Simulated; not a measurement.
In doubt: one-shot GW on d or f shells is unsure, so the values of those runs are not to be relied on.

Planning a GW calculation on Lu2CCl2 (layers cut from the bulk crystal).

The cell holds 5 atoms: 2 Cl, 2 Lu and 1 C. Cell: a = 3.531 Å, b = 3.531 Å, c = 35.200 Å, α = 90.0°, β = 90.0°, γ = 120.0°. It derives from Lu2CCl2. Vacuum lies along c.

```xyz
5
Lattice="3.5308 0.0000 0.0000 -1.7654 3.0578 0.0000 0.0000 0.0000 35.2000" Properties=species:S:1:pos:R:3
Cl   -0.3026    2.2132   14.6006
Lu    3.2283    0.1747   16.3172
C     1.4629    1.1939   17.6000
Lu   -0.3026    2.2132   18.8828
Cl    3.2283    0.1747   20.5994
```

The structure was relaxed with PBEsol-D3(BJ). The runs that relaxed it are not among those shown. Spin-orbit coupling is left out unless a run names it. PAW set soft_2, made with PBE.

Runs so far (start PBEsol, default PAW files, 6×6×1 mesh). Times are wall times on 4 threads of Arm Neoverse V2, shared host, good to a factor of about two.

```tsv
bands summed	cutoff (eV)	gap on the mesh (eV)	time
108	19.5	1.532	33 s
244	39	1.481	76 s
486	65	1.541	4 min
```

What should the next rung give, with 864 bands and screening to 97.5 eV, and where is the limit?

The error falls about as one over the bands when the cutoff rises with them. A line through the two highest rungs given predicts 1.567 eV; the run gave 1.583 eV, a miss of 0.016 eV, so the law fails here: the steps don't follow it yet. The two highest rungs put the limit near 1.637 eV, the pair below near 1.601 eV; neither can be trusted until a further rung is run.

Gaps are over the mesh's points; an edge off the mesh would be missed. Limits: not at the basis limit; coarse mesh for a sheet; no spin-orbit coupling.

[Paths, hosts, dates, memory and timing lines, banners, echoed tables and standing remarks are left out of the program output.]

[Logs are printed without paths, hosts, clocks, repeated set-up lines and the standing remarks that a program may print on its own settings, such as how far it seeks lower states.]

[Runs of the session that timed out or met a known fault of the program may be left out.]

[Cells called generated may have been cut or substituted from an entry of the Crystallography Open Database or the Materials Project.]

[Hosts, paths, dates, database ids (printed as entryN), source tags and the programs' standing remarks are cut or masked in the printed files.]
